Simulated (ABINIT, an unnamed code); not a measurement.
# MgF2 (Sellaite): one start, several treatments of the self-energy, part 2 of 2

Aim: compare treatments of exchange, screening and correlation for the gap of MgF2 (Sellaite).

ABINIT 10.8.3; PBEsol and many-body steps on it, plane waves. Known limits of the many-body steps: not at the basis limit; coarse k mesh.

So far. Step 6 (G0W0, Hybertsen-Louie plasmon pole): Against G0W0 in ABINIT (2×2×4 mesh, 67 bands, screening to 114.3 eV, Godby-Needs plasmon pole), the gap moves by +0.566 eV. Step 7 (One-shot COHSEX): Against G0W0 in ABINIT (2×2×4 mesh, 67 bands, screening to 114.3 eV, Godby-Needs plasmon pole), the gap moves by +1.384 eV.

## (8) One-shot Hartree-Fock

This step: one-shot Hartree-Fock on PBEsol, plane waves, norm-conserving pseudopotentials.

The input, run.abi:

```
acell 3*1.0 Angstrom
rprim 
  4.625000000000 0.000000000000 0.000000000000
  0.000000000000 4.625000000000 0.000000000000
  0.000000000000 0.000000000000 3.052000000000
ntypat 2
znucl 12 9
natom 6
typat 1 1 2 2 2 2
xred 
  0.000000000000 0.000000000000 0.000000000000
  0.500000000000 0.500000000000 0.500000000000
  0.303000000000 0.303000000000 0.000000000000
  0.197000000000 0.803000000000 0.500000000000
  0.697000000000 0.697000000000 0.000000000000
  0.803000000000 0.197000000000 0.500000000000
pp_dirpath "pseudos"
pseudos "Mg.upf, F.upf"
ecut 38
ngkpt 2 2 4
nshiftk 1
shiftk 0 0 0
kptopt 1
chksymbreak 0
istwfk *1
occopt 1
irdwfk 1
optdriver 4
nband 28
gwcalctyp 5
ecutsigx 38
symsigma 1
nkptgw 1
kptgw 
  0.0000000000 0.0000000000 0.0000000000
bdgw 
  22 27
ixc_sigma 40
fftgw 31
indata_prefix "in"
outdata_prefix "out"
tmpdata_prefix "tmp"
```

Started as:

```console
> OMP_NUM_THREADS=1 mpirun -n 4 abinit run.abi > log
```

Output:

```text
.Version 10.8.3 of ABINIT. v10.8.2 released Aug 2026.

 Symmetries : space group P4_2/m n m (#136); Bravais tP (primitive tetrag.)
[... echo of the input left out ...]
== DATASET  1 ==================================================================
-   mpi_nproc: 4, omp_nthreads: 1 (-1 if OMP is not activated)

--- !DatasetInfo
iteration_state: {dtset: 1, }
dimensions: {natom: 6, nkpt: 9, mband: 28, nsppol: 1, nspinor: 1, nspden: 1, mpw: 4960, }
cutoff_energies: {ecut:  38.0, pawecutdg:  -1.0, }
[...]
25   6.950 -11.307  -6.574   0.000   1.000   0.000  -6.574   4.732  11.682
       26  12.066 -10.490  -5.054   0.000   1.000   0.000  -5.054   5.436  17.502
       27  12.066 -10.490  -5.054   0.000   1.000   0.000  -5.054   5.436  17.502

== END DATASET(S) ==============================================================
================================================================================

 -outvars: echo values of variables after computation  --------
           etotal      0.0000000000E+00
            nband          28
             nkpt           9
          spgroup         136
 [... the other variables as echoed above ...]

 Calculation completed.
```

This step gave:

```
quasiparticle gap on the points computed              : 19.60 eV
starting gap on the mesh                              : 6.970 eV
k of the valence top                                  : 0, 0, 0
k of the conduction bottom                            : 0, 0, 0
least direct quasiparticle gap on the computed points : 19.60 eV
```

Against G0W0 in ABINIT (2×2×4 mesh, 67 bands, screening to 114.3 eV, Godby-Needs plasmon pole), the gap moves by +8.226 eV.

## (9) Screening, 2×2×4 mesh, 67 bands, screening to 114.3 eV

This step: RPA screening on PBEsol, plane waves, norm-conserving pseudopotentials.

Changes to run.abi since step 8:

```diff
@@ -27,14 +27,14 @@
 irdwfk 1
-optdriver 4
-nband 28
-gwcalctyp 5
-ecutsigx 38
-symsigma 1
-nkptgw 1
-kptgw 
-  0.0000000000 0.0000000000 0.0000000000
-bdgw 
-  22 27
-ixc_sigma 40
-fftgw 31
+optdriver 3
+nband 67
+ecuteps 4.2
+inclvkb 2
+awtr 1
+symchi 1
+gwcalctyp 2
+nfreqre 16
+freqremax 40 eV
+nfreqim 8
+spmeth 1
+nomegasf 120
 indata_prefix "in"
```

Output:

```text
.Version 10.8.3 of ABINIT. v10.8.2 released Aug 2026.

 Symmetries : space group P4_2/m n m (#136); Bravais tP (primitive tetrag.)
[... echo of the input left out ...]
== DATASET  1 ==================================================================
-   mpi_nproc: 4, omp_nthreads: 1 (-1 if OMP is not activated)

--- !DatasetInfo
iteration_state: {dtset: 1, }
dimensions: {natom: 6, nkpt: 9, mband: 67, nsppol: 1, nspinor: 1, nspden: 1, mpw: 4960, }
cutoff_energies: {ecut:  38.0, pawecutdg:  -1.0, }
electrons: {nelect:   4.80000000E+01, charge:   0.00000000E+00, occopt:   1.00000000E+00, tsmear:   1.00000000E-02, }

 SCREENING: Calculation of the susceptibility and dielectric matrices

 Based on a program developped by R.W. Godby, V. Olevano, G. Onida, and L. Reining.
 Incorporated in ABINIT by V. Olevano, G.-M. Rignanese, and M. Torrent.
.Using double precision arithmetic ; gwpc =  8

[... cell and pseudopotentials left out ...]
--------------------------------------------------------------------------------

 ==== K-mesh for the wavefunctions ====
 Number of points in the irreducible wedge :     9
[... list of points left out ...]
 Together with 16 symmetry operations and time-reversal symmetry
 yields    16 points in the full Brillouin Zone.

 ==== Q-mesh for the screening function ====
 Number of points in the irreducible wedge :     9
[... list of points left out ...]
 Together with 16 symmetry operations and time-reversal symmetry
 yields    16 points in the full Brillouin Zone.

 setmesh: FFT mesh size selected  =    36x   36x   24
          total number of points  =        31104

 vcoul_init : cutoff-mode = AUXILIARY_FUNCTION
 q-points for optical limit:   1
     1)      0.000010    0.000020    0.000030

- screening: taking advantage of time-reversal symmetry
- Maximum band index for partially occupied states nbvw = 24
- Remaining bands to be divided among processors   nbcw = 43
- Number of bands treated by each node ~10

 Number of electrons calculated from density =   48.0000; Expected =   48.0000
 average of density, n =  0.108952
 r_s =    1.2988
 omega_plasma =   31.8401 [eV]

 calculating chi0 at frequencies [eV] :
  1    0.000000E+00    0.000000E+00
  2    2.666667E+00    0.000000E+00
  3    5.333333E+00    0.000000E+00
[...]
23    0.000000E+00    8.109110E+01
 24    0.000000E+00    1.141771E+02

--------------------------------------------------------------------------------
  q-point number  1        q = ( 0.000000, 0.000000, 0.000000) [r.l.u.]
--------------------------------------------------------------------------------
[... chi0 elements left out ...]
  [... further frequencies ...]

 No. of calculated frequencies >  15, stop printing
 For q-point:  0.000010 0.000020 0.000030
  dielectric constant =   1.9505
  dielectric constant without local fields =   2.0282

  Average fulfillment of the sum rule on Im[epsilon] for q-point    1 :     27.93  [%]
[... wings left out ...]
  q-point number  2        q = ( 0.500000, 0.000000, 0.000000) [r.l.u.]
--------------------------------------------------------------------------------
[... chi0 elements left out ...]
  [... further frequencies ...]

 No. of calculated frequencies >  15, stop printing
  Average fulfillment of the sum rule on Im[epsilon] for q-point    2 :     35.57  [%]

 [... 7 further q-points ...]
```

Hardware: 4 MPI ranks.

This step gave:

```yaml
eps_infinity_with_local_fields_on_this_mesh_along_the_program_s_q_direction: 1.950
the_same_without_local_fields: 2.028
plasma_frequency: 31.84 eV
plane_waves_in_the_screening_matrix: 181
```

## (10) G0W0, contour deformation

This step: G0W0 on PBEsol, plane waves, norm-conserving pseudopotentials.

Changes to run.abi since step 9:

```diff
@@ -27,14 +27,14 @@
 irdwfk 1
-optdriver 3
+optdriver 4
 nband 67
+gwcalctyp 2
+ecutsigx 38
+symsigma 1
+nkptgw 1
+kptgw 
+  0.0000000000 0.0000000000 0.0000000000
+bdgw 
+  22 27
 ecuteps 4.2
-inclvkb 2
-awtr 1
-symchi 1
-gwcalctyp 2
-nfreqre 16
-freqremax 40 eV
-nfreqim 8
-spmeth 1
-nomegasf 120
+irdscr 1
 indata_prefix "in"
```

Output:

```text
.Version 10.8.3 of ABINIT. v10.8.2 released Aug 2026.

 Symmetries : space group P4_2/m n m (#136); Bravais tP (primitive tetrag.)
[... echo of the input left out ...]
== DATASET  1 ==================================================================
-   mpi_nproc: 4, omp_nthreads: 1 (-1 if OMP is not activated)

--- !DatasetInfo
iteration_state: {dtset: 1, }
dimensions: {natom: 6, nkpt: 9, mband: 67, nsppol: 1, nspinor: 1, nspden: 1, mpw: 4960, }
cutoff_energies: {ecut:  38.0, pawecutdg:  -1.0, }
[...]
23  -0.351 -22.895 -30.677   4.917   0.822  -0.217 -25.249  -2.354  -2.705
[...]
27  12.066 -10.490  -5.054  -2.728   0.891  -0.122  -8.077   2.413  14.479
       27   0.000   0.000   0.000  -0.001   0.000   0.000  -0.001  -0.001  -0.001

== END DATASET(S) ==============================================================
================================================================================

 -outvars: echo values of variables after computation  --------
           etotal      0.0000000000E+00
            nband          67
             nkpt           9
          spgroup         136
 [... the other variables as echoed above ...]

 Calculation completed.
```

This step gave:

* G0W0 gap on the points computed: 11.35 eV
* starting gap on the mesh: 6.970 eV
* k of the valence top: 0, 0, 0
* k of the conduction bottom: 0, 0, 0
* least direct G0W0 gap on the computed points: 11.35 eV

Against G0W0 in ABINIT (2×2×4 mesh, 67 bands, screening to 114.3 eV, Godby-Needs plasmon pole), the gap moves by −0.025 eV.

## (11) Side by side

```
                               run   mesh  bands  screening cutoff (eV)  DFT gap (eV)  gap on the mesh (eV)  direct (eV)  ε∞ used
    G0W0, Godby-Needs plasmon pole  2×2×4     67                  114.3         6.970                11.370       11.370     1.95
    G0W0, Engel-Farid plasmon pole  2×2×4     67                  114.3         6.970                11.372       11.372     1.95
G0W0, Hybertsen-Louie plasmon pole  2×2×4     67                  114.3         6.970                11.936       11.936     1.95
                   one-shot COHSEX  2×2×4     67                  114.3         6.970                12.754       12.754     1.95
             one-shot Hartree-Fock  2×2×4      -                      -         6.970                19.596       19.596        -
         G0W0, contour deformation  2×2×4     67                  114.3         6.970                11.345       11.345     1.95
```

## (12) Summary of results

```
G0W0, Godby-Needs plasmon pole     : 11.370 eV
G0W0, Engel-Farid plasmon pole     : 11.372 eV
G0W0, Hybertsen-Louie plasmon pole : 11.936 eV
one-shot COHSEX                    : 12.754 eV
one-shot Hartree-Fock              : 19.596 eV
G0W0, contour deformation          : 11.345 eV
known limits                       : not at the basis limit; coarse k mesh
```

G0W0, Engel-Farid plasmon pole: +0.002 eV against G0W0, Godby-Needs plasmon pole. G0W0, Hybertsen-Louie plasmon pole: +0.566 eV against G0W0, Godby-Needs plasmon pole. One-shot COHSEX: +1.384 eV against G0W0, Godby-Needs plasmon pole. One-shot Hartree-Fock: +8.226 eV against G0W0, Godby-Needs plasmon pole. G0W0, contour deformation: −0.025 eV against G0W0, Godby-Needs plasmon pole. Bare exchange alone opens the gap to 19.60 eV; against G0W0, correlation takes back 8.23 eV. Static COHSEX lies above G0W0: it lacks the factor Z and overstates the Coulomb hole of the filled states. Bands and cutoff are finite, so the gap is not at the basis limit. The miss can reach some tenths of an eV and take either sign; the mesh is an error of its own. In the G0W0 runs levels were corrected at 1 k point alone, so a gap called «on the mesh» is the least over those, and an edge elsewhere would be missed. The 2×2×4 mesh is coarse for this cell, which bears on the long-range parts of exchange and screening.

[Paths, hosts, dates, memory and timing lines, banners, echoed tables and standing remarks are left out of the program output.]

[Logs are printed without paths, hosts, clocks, repeated set-up lines and the standing remarks that a program may print on its own settings, such as how far it seeks lower states.]

[Runs of the session that timed out or met a known fault of the program may be left out.]

[Hosts, paths, dates, database ids (printed as entryN), source tags and the programs' standing remarks are cut or masked in the printed files.]

[G0W0 gaps are taken among the corrected bands and points alone; a level outside them can change the order at an edge.]

[Where the unnamed code stands beside ABINIT at settings called matched, ABINIT's density can come from a denser mesh and the files from another edition; pairs whose starting gaps differed by over 0.03 eV were left out, so agreement reads better than it is.]
